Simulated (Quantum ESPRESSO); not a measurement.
# NaF (Fm-3m): a volume series of phonon spectra, part 2 of 8

Aim: how the vibrations of NaF shift with volume, and the expansion that follows.

Experimental results on record:
- volume expansion coefficient 95.1 1e-6/K and heat capacity C_P per formula unit 46.9 J/mol/K near room temperature (given in “High-Throughput Prediction of Finite-Temperature Properties using the Quasi-Harmonic Approximation”, 2016, arXiv:1603.06924)
- volume expansion coefficient 102.6 1e-6/K near room temperature (given in “Descriptors for thermal expansion in solids”, 2017, arXiv:1701.03966)

Quantum ESPRESSO 7.5; DFT PBEsol, scalar-relativistic, plane waves, GBRV ultrasoft pseudopotentials.

So far. Step 2 (A first coarse run): The start is under 0.18 GPa at this level and looks like an insulator or semiconductor on this mesh.

**3. Finding the static equilibrium**

Phonons are second derivatives about a minimum, so cell and atoms are relaxed first, inside the symmetry of the start.

File relax.in:

```
&CONTROL
  calculation   = 'vc-relax'
  prefix        = 'x'
  outdir        = './tmp'
  pseudo_dir    = './pseudo'
  tprnfor       = .true.
  tstress       = .true.
  forc_conv_thr = 2.0d-05
  etot_conv_thr = 1.0d-07
  nstep         = 40
/
&SYSTEM
  ibrav       = 0
  nat         = 2
  ntyp        = 2
  ecutwfc     = 45.0
  ecutrho     = 270.0
  occupations = 'fixed'
  nbnd        = 10
/
&ELECTRONS
  conv_thr         = 1.0d-11
  mixing_beta      = 0.7
  electron_maxstep = 100
/
&IONS
/
&CELL
  press_conv_thr = 0.1
/
ATOMIC_SPECIES
 Na     22.9898  Na.upf
 F      18.9984  F.upf
CELL_PARAMETERS angstrom
     0.000000000    2.320000000    2.320000000
     2.320000000    0.000000000    2.320000000
     2.320000000    2.320000000    0.000000000
ATOMIC_POSITIONS crystal
 Na     0.000000000   0.000000000   0.000000000
 F      0.500000000   0.500000000   0.500000000
K_POINTS automatic
 6 6 6 0 0 0
```

Started as:

```bash
$ OMP_NUM_THREADS=1 mpirun -n 4 pw.x -nk 4 -in relax.in > relax.out
```

What it wrote:

```text
[banner, memory and clock lines left out]
Program PWSCF v.7.5

     Message from routine setup:
     using ibrav=0 with symmetry is DISCOURAGED, use correct ibrav instead

     G-vector sticks info

     bravais-lattice index     =            0
     lattice parameter (alat)  =       6.2001  a.u.
     unit-cell volume          =     168.5352 (a.u.)^3
     number of atoms/cell      =            2
     number of atomic types    =            2
     number of electrons       =        16.00
     number of Kohn-Sham states=           10
     kinetic-energy cutoff     =      45.0000  Ry
     charge density cutoff     =     270.0000  Ry
     scf convergence threshold =      1.0E-11
     mixing beta               =       0.7000
     number of iterations used =            8  plain     mixing
     energy convergence thresh.=      1.0E-07
     force convergence thresh. =      2.0E-05
     press convergence thresh. =      1.0E-01
     Exchange-correlation= SLA  PW   PSX  PSC
                           (   1   4  10   8   0   0   0)
     nstep                     =           40

     celldm(1)=   6.200145  celldm(2)=   0.000000  celldm(3)=   0.000000
     celldm(4)=   0.000000  celldm(5)=   0.000000  celldm(6)=   0.000000

     crystal axes: (cart. coord. in units of alat)
               a(1) = (   0.000000   0.707107   0.707107 )
               a(2) = (   0.707107   0.000000   0.707107 )
               a(3) = (   0.707107   0.707107   0.000000 )

     reciprocal axes: (cart. coord. in units 2 pi/alat)
               b(1) = ( -0.707107  0.707107  0.707107 )
               b(2) = (  0.707107 -0.707107  0.707107 )
               b(3) = (  0.707107  0.707107 -0.707107 )

     PseudoPot. # 1 for Na read from file:
     ./pseudo/Na.upf
     Pseudo is Ultrasoft, Zval =  9.0
     Using radial grid of  819 points,  5 beta functions with:
                l(1) =   0
                l(2) =   0
                l(3) =   1
                l(4) =   1
                l(5) =   2
     Q(r) pseudized with  8 coefficients,  rinner =    1.250   1.250   1.250
                                                       1.250   1.250

     PseudoPot. # 2 for F  read from file:
     ./pseudo/F.upf
     Pseudo is Ultrasoft, Zval =  7.0
     Using radial grid of  799 points,  4 beta functions with:
                l(1) =   0
                l(2) =   0
                l(3) =   1
                l(4) =   1
     Q(r) pseudized with  8 coefficients,  rinner =    0.950   0.950   0.950

     atomic species   valence    mass     pseudopotential
     Na                9.00    22.98980     Na( 1.00)
     F                 7.00    18.99840     F ( 1.00)

     48 Sym. Ops., with inversion, found

   Cartesian axes

     site n.     atom                  positions (alat units)
         1        Na     tau(   1) = (   0.0000000   0.0000000   0.0000000  )
         2        F      tau(   2) = (   0.7071068   0.7071068   0.7071068  )

     number of k points=    16
                       cart. coord. in units 2pi/alat
        k(    1) = (   0.0000000   0.0000000   0.0000000), wk =   0.0092593
        k(    2) = (   0.1178511   0.1178511  -0.1178511), wk =   0.0740741
        k(    3) = (   0.2357023   0.2357023  -0.2357023), wk =   0.0740741
        k(    4) = (  -0.3535534  -0.3535534   0.3535534), wk =   0.0370370
        k(    5) = (   0.2357023   0.0000000  -0.0000000), wk =   0.0555556
        k(    6) = (   0.3535534   0.1178511  -0.1178511), wk =   0.2222222
        k(    7) = (  -0.2357023  -0.4714045   0.4714045), wk =   0.2222222
        k(    8) = (  -0.1178511  -0.3535534   0.3535534), wk =   0.2222222
        k(    9) = (   0.0000000  -0.2357023   0.2357023), wk =   0.1111111
        k(   10) = (   0.4714045   0.0000000  -0.0000000), wk =   0.0555556
        k(   11) = (  -0.1178511  -0.5892557   0.5892557), wk =   0.2222222
        k(   12) = (  -0.0000000  -0.4714045   0.4714045), wk =   0.1111111
        k(   13) = (  -0.7071068   0.0000000   0.0000000), wk =   0.0277778
        k(   14) = (  -0.2357023  -0.4714045   0.7071068), wk =   0.2222222
        k(   15) = (  -0.1178511  -0.3535534   0.5892557), wk =   0.2222222
        k(   16) = (  -0.7071068   0.2357023   0.0000000), wk =   0.1111111

     Dense  grid:    12627 G-vectors     FFT dimensions: (  36,  36,  36)

     Smooth grid:     6855 G-vectors     FFT dimensions: (  27,  27,  27)

     Initial potential from superposition of free atoms

     starting charge      15.9936, renormalised to      16.0000
     Starting wfcs are    9 randomized atomic wfcs +    1 random wfcs

     per-process dynamical memory:    18.3 Mb

     Self-consistent Calculation

     iteration #  1     ecut=    45.00 Ry     beta= 0.70
     Davidson diagonalization with overlap
     ethr =  1.00E-02,  avg # of iterations =  4.1

     total energy              =    -143.82847802 Ry
     estimated scf accuracy    <       0.19826076 Ry

     iteration #  2     ecut=    45.00 Ry     beta= 0.70
     Davidson diagonalization with overlap
     ethr =  1.24E-03,  avg # of iterations =  2.3

     total energy              =    -143.87105558 Ry
     estimated scf accuracy    <       0.21963182 Ry

     iteration #  3     ecut=    45.00 Ry     beta= 0.70
     Davidson diagonalization with overlap
     ethr =  1.24E-03,  avg # of iterations =  2.0

     total energy              =    -143.91530307 Ry
     estimated scf accuracy    <       0.00140887 Ry

     iteration #  4     ecut=    45.00 Ry     beta= 0.70
     Davidson diagonalization with overlap
     ethr =  8.81E-06,  avg # of iterations =  3.2

     total energy              =    -143.91549884 Ry
     estimated scf accuracy    <       0.00003506 Ry

     iteration #  5     ecut=    45.00 Ry     beta= 0.70
     Davidson diagonalization with overlap
     ethr =  2.19E-07,  avg # of iterations =  2.5

     total energy              =    -143.91550342 Ry
     estimated scf accuracy    <       0.00000207 Ry

     iteration #  6     ecut=    45.00 Ry     beta= 0.70
     Davidson diagonalization with overlap
     ethr =  1.29E-08,  avg # of iterations =  2.0

     total energy              =    -143.91550378 Ry
     estimated scf accuracy    <       0.00000039 Ry

     iteration #  7     ecut=    45.00 Ry     beta= 0.70
     Davidson diagonalization with overlap
     ethr =  2.46E-09,  avg # of iterations =  1.0

     total energy              =    -143.91550380 Ry
     estimated scf accuracy    <          6.9E-09 Ry

     iteration #  8     ecut=    45.00 Ry     beta= 0.70
     Davidson diagonalization with overlap
     ethr =  4.29E-11,  avg # of iterations =  2.0

     total energy              =    -143.91550380 Ry
[...]
celldm(4)=   0.000000  celldm(5)=   0.000000  celldm(6)=   0.000000

     crystal axes: (cart. coord. in units of alat)
               a(1) = (  -0.000000   0.707900   0.707900 )
               a(2) = (   0.707900  -0.000000   0.707900 )
               a(3) = (   0.707900   0.707900  -0.000000 )

     reciprocal axes: (cart. coord. in units 2 pi/alat)
               b(1) = ( -0.706315  0.706315  0.706315 )
               b(2) = (  0.706315 -0.706315  0.706315 )
               b(3) = (  0.706315  0.706315 -0.706315 )

     PseudoPot. # 1 for Na read from file:
     ./pseudo/Na.upf
     Pseudo is Ultrasoft, Zval =  9.0
     Using radial grid of  819 points,  5 beta functions with:
                l(1) =   0
                l(2) =   0
                l(3) =   1
                l(4) =   1
                l(5) =   2
     Q(r) pseudized with  8 coefficients,  rinner =    1.250   1.250   1.250
[...]
PseudoPot. # 2 for F  read from file:
     ./pseudo/F.upf
     Pseudo is Ultrasoft, Zval =  7.0
     Using radial grid of  799 points,  4 beta functions with:
                l(1) =   0
                l(2) =   0
                l(3) =   1
                l(4) =   1
     Q(r) pseudized with  8 coefficients,  rinner =    0.950   0.950   0.950

     atomic species   valence    mass     pseudopotential
     Na                9.00    22.98980     Na( 1.00)
     F                 7.00    18.99840     F ( 1.00)

     48 Sym. Ops., with inversion, found

   Cartesian axes

     site n.     atom                  positions (alat units)
         1        Na     tau(   1) = (   0.0000000   0.0000000  -0.0000000  )
         2        F      tau(   2) = (   0.7078996   0.7078996   0.7078996  )

     number of k points=    16
                       cart. coord. in units 2pi/alat
[...]
k(    9) = (  -0.0000000  -0.2354383   0.2354383), wk =   0.1111111
        k(   10) = (   0.4708766   0.0000000  -0.0000000), wk =   0.0555556
        k(   11) = (  -0.1177191  -0.5885957   0.5885957), wk =   0.2222222
        k(   12) = (  -0.0000000  -0.4708766   0.4708766), wk =   0.1111111
        k(   13) = (  -0.7063149  -0.0000000   0.0000000), wk =   0.0277778
        k(   14) = (  -0.2354383  -0.4708766   0.7063149), wk =   0.2222222
        k(   15) = (  -0.1177191  -0.3531574   0.5885957), wk =   0.2222222
        k(   16) = (  -0.7063149   0.2354383   0.0000000), wk =   0.1111111

     Dense  grid:    12627 G-vectors     FFT dimensions: (  36,  36,  36)

     Smooth grid:     6855 G-vectors     FFT dimensions: (  27,  27,  27)

     Initial potential from superposition of free atoms

     starting charge      15.9936, renormalised to      16.0000
     Starting wfcs are    9 randomized atomic wfcs +    1 random wfcs

     per-process dynamical memory:    23.4 Mb

     Self-consistent Calculation

[...]
total energy              =    -143.91531867 Ry
[...]
iteration #  4     ecut=    45.00 Ry     beta= 0.70
     Davidson diagonalization with overlap
     ethr =  8.75E-06,  avg # of iterations =  2.0

     total energy              =    -143.91550802 Ry
     estimated scf accuracy    <       0.00002571 Ry

     iteration #  5     ecut=    45.00 Ry     beta= 0.70
     Davidson diagonalization with overlap
     ethr =  1.61E-07,  avg # of iterations =  2.0

     total energy              =    -143.91551079 Ry
     estimated scf accuracy    <       0.00000161 Ry

     iteration #  6     ecut=    45.00 Ry     beta= 0.70
     Davidson diagonalization with overlap
     ethr =  1.01E-08,  avg # of iterations =  2.0

     total energy              =    -143.91551107 Ry
     estimated scf accuracy    <       0.00000022 Ry

     iteration #  7     ecut=    45.00 Ry     beta= 0.70
     Davidson diagonalization with overlap
     ethr =  1.36E-09,  avg # of iterations =  1.8

     total energy              =    -143.91551109 Ry
     estimated scf accuracy    <          3.1E-09 Ry

     iteration #  8     ecut=    45.00 Ry     beta= 0.70
     Davidson diagonalization with overlap
     ethr =  1.96E-11,  avg # of iterations =  2.0

     total energy              =    -143.91551109 Ry
     estimated scf accuracy    <          5.1E-10 Ry

     iteration #  9     ecut=    45.00 Ry     beta= 0.70
     Davidson diagonalization with overlap
     ethr =  3.17E-12,  avg # of iterations =  2.0

     total energy              =    -143.91551109 Ry
     estimated scf accuracy    <          2.5E-11 Ry

     iteration # 10     ecut=    45.00 Ry     beta= 0.70
     Davidson diagonalization with overlap
     ethr =  1.54E-13,  avg # of iterations =  2.0

     total energy              =    -143.91551109 Ry
     estimated scf accuracy    <          6.7E-13 Ry

     iteration # 11     ecut=    45.00 Ry     beta= 0.70
     Davidson diagonalization with overlap
     ethr =  1.00E-13,  avg # of iterations =  1.0

     End of self-consistent calculation

          k = 0.0000 0.0000 0.0000 (   869 PWs)   bands (ev):

[...]
k = 0.1177 0.1177-0.1177 (   881 PWs)   bands (ev):

[...]
k = 0.2354 0.2354-0.2354 (   854 PWs)   bands (ev):

[...]
k = 0.2354 0.0000-0.0000 (   877 PWs)   bands (ev):

[...]
k = 0.3532 0.1177-0.1177 (   863 PWs)   bands (ev):

[...]
k =-0.2354-0.4709 0.4709 (   866 PWs)   bands (ev):

[...]
k =-0.1177-0.3532 0.3532 (   858 PWs)   bands (ev):

[...]
k =-0.0000-0.2354 0.2354 (   857 PWs)   bands (ev):

   -46.1452 -18.8278 -18.2223 -18.1968 -17.6740  -0.2620   0.3917   0.5121
     8.9450  15.5271

          k = 0.4709 0.0000-0.0000 (   866 PWs)   bands (ev):

   -46.1399 -18.6576 -18.2337 -18.2337 -17.8228  -0.5064   0.3356   0.3356
    10.6181  14.4792

          k =-0.1177-0.5886 0.5886 (   853 PWs)   bands (ev):

   -46.1366 -18.6270 -18.2789 -18.2369 -17.8056  -0.5614   0.0830   0.2781
    12.3996  13.7677

          k =-0.0000-0.4709 0.4709 (   866 PWs)   bands (ev):

   -46.1366 -18.7755 -18.2924 -18.2233 -17.6304  -0.3873  -0.2709   0.3071
    12.6241  13.7664

          k =-0.7063-0.0000 0.0000 (   846 PWs)   bands (ev):

   -46.1356 -18.3342 -18.2470 -18.2470 -18.1470  -0.6442   0.2415   0.2415
    13.5759  14.1118

          k =-0.2354-0.4709 0.7063 (   857 PWs)   bands (ev):

   -46.1387 -18.7971 -18.2531 -18.2272 -17.6437  -0.5348   0.1188   0.3112
    11.2374  14.1773

          k =-0.1177-0.3532 0.5886 (   866 PWs)   bands (ev):

   -46.1366 -18.7767 -18.2695 -18.2456 -17.6298  -0.4958  -0.0892   0.2331
    12.8320  13.3477

          k =-0.7063 0.2354 0.0000 (   870 PWs)   bands (ev):

   -46.1356 -18.5859 -18.3122 -18.2686 -17.7822  -0.4472  -0.0068   0.1153
    13.6068  13.6764

     highest occupied, lowest unoccupied level (ev):     0.6520    6.7702

!    total energy              =    -143.91551109 Ry
     estimated scf accuracy    <          7.5E-15 Ry

     The total energy is the sum of the following terms:
     one-electron contribution =     -87.00918040 Ry
     hartree contribution      =      50.08972506 Ry
     xc contribution           =     -23.45480951 Ry
     ewald contribution        =     -83.54124624 Ry

     convergence has been achieved in  11 iterations

     Forces acting on atoms (cartesian axes, Ry/au):

     atom    1 type  1   force =     0.00000000    0.00000000    0.00000000
     atom    2 type  2   force =     0.00000000    0.00000000    0.00000000

     Total force =     0.000000     Total SCF correction =     0.000000

     Computing stress (Cartesian axis) and pressure

          total   stress  (Ry/bohr**3)                   (kbar)     P=        0.01
   0.00000009   0.00000000   0.00000000            0.01        0.00        0.00
   0.00000000   0.00000009   0.00000000            0.00        0.01        0.00
   0.00000000   0.00000000   0.00000009            0.00        0.00        0.01

     XML data file, charge density, pseudopotentials, collected wavefunctions
```

The job ended after 9.2 s (4 MPI ranks of Arm Neoverse N1, shared host; 36 s of CPU time).

Step by step:

```tsv
step	energy less that of the first step (eV)	largest force (eV/Å)	volume (Å³)
1	0.0000	0.0000	24.97
2	0.0000	0.0000	25.00
3	0.0000	0.0000	25.02
4	0.0000	0.0000	25.05
5	0.0000	0.0000	25.06
6	-0.0001	0.0000	25.06
```

```tsv
conventional cell, symmetrised	before	after	change
a (Å)	4.640	4.645	+0.1 %
b (Å)	4.640	4.645	+0.1 %
c (Å)	4.640	4.645	+0.1 %
volume (Å³/atom)	12.49	12.53	+0.3 %
```

Final coordinates:

```xyz
2
Lattice="0.0000 2.3226 2.3226 2.3226 0.0000 2.3226 2.3226 2.3226 0.0000" Properties=species:S:1:pos:R:3 pbc="T T T"
Na    0.0000    0.0000    0.0000
F     2.3226    2.3226    2.3226
```

Numbers from this step:

| Property | Result |
| --- | --- |
| volume per atom | 12.53 Å³ |
| pressure | 0.001 GPa |
| gap on the k-mesh | 6.118 eV |

After the last step pw.x solved the final cell once more on a basis chosen for it, which moves the energy without moving the atoms.

(Continued in part 3 of 8.)

[Logs are printed without paths, hosts, clocks, repeated set-up lines and the standing remarks that a program may print on its own settings, such as how far it seeks lower states.]

[Hosts, paths, dates, database ids (printed as entryN), source tags and the programs' standing remarks are cut or masked in the printed files.]

[A step with changed settings may run another functional than the one named; its input shows which.]

[Of the runs on displaced cells, only some may be shown.]
